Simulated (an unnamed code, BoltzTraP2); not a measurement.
## SrGaGeH: deformation potentials from strained cells: cost of one run

unnamed code; DFT LDA, scalar-relativistic, plane waves, PAW. The cell holds 4 atoms.

Contents of input.yaml:

```yaml
crystal:
  lattice:
    - [4.1730575299, 0.0, 0.0]
    - [-2.086528765, 3.595993863, 0.0]
    - [0.0, 0.0, 4.7843007322]
  atoms:
    - { symbol: Sr, position: [0.3333333333, 0.6666666667, -0.0039450062] }
    - { symbol: Ga, position: [0.0, 0.0, 0.5534867155] }
    - { symbol: Ge, position: [0.6666666667, 0.3333333333, 0.4339873791] }
    - { symbol: H, position: [0.0, 0.0, 0.9150709115] }
kpoints:
  mp_grid: { grid: [9, 9, 6] }
hamiltonian:
  xc: lda
scf:
  occupations: { method: gaussian, width: 0.01 }
  n_extra_bands: 7
output:
  forces: true
  stress: true
  eigenvalues: true
  eigenstates:
    kpoints:
      - [0.5, 0.5, 0.0]
      - [0.0, 0.5, 0.0]
      - [0.5, 0.0, 0.0]
      - [0.0, 0.0, 0.5]
      - [0.0, 0.0, 0.0]
      - [0.0, 0.0, 0.5]
  write_potential: true
  volumetric_format: npy
relax:
  adjacent_minimum: "off"
  f_tol: 0.002
  max_steps: 30
```

Started as:

```
$ dft run input.yaml --threads 2 --pin off --max-ram 5120MiB --backend cpu --events-out ev --progress --plain --runs-dir out
```

The cutoff in use is 420 eV. For reference, a run of the same kind (4 atoms, 62 k-points, 26 bands and 1,403 plane waves; 23 SCF cycles) took 27 s and 0.45 GiB on the same hardware.

What time and memory should one allow on 2 threads of Arm Neoverse V2, shared host?

A cutoff of 420 eV is a sphere of radius 10.5 Å⁻¹, so a cell of 72 Å³ holds about V·G³/6π² = 1,403 plane waves. At two electrons a band, the 38 electrons need 19 bands, and 7 more are carried. Symmetry cuts the 9×9×6 mesh from 486 to 140 points. The run has 140 k-points, 26 bands and 1,389 plane waves. Taking the work of a cycle as k-points × spins × bands × plane waves, that is 2.2 times the reference, or 61 s at the reference's 23 cycles. The run needed 20 SCF cycles over 4 ionic steps, which makes it about 53 s. One copy of the wavefunctions takes 0.075 GiB at 16 bytes a coefficient, against 0.034 GiB in the reference; grids, projectors and work arrays come on top. Measured: about 52 s, with a peak of 0.56 GiB. The estimate holds within 25 %.

[Launcher and loader lines and one remark on files are left out of these logs.]

[Logs are printed without paths, hosts, clocks, repeated set-up lines and the standing remarks that a program may print on its own settings, such as how far it seeks lower states.]

[Hosts, paths, dates, database ids (printed as entryN), source tags and the programs' standing remarks are cut or masked in the printed files.]
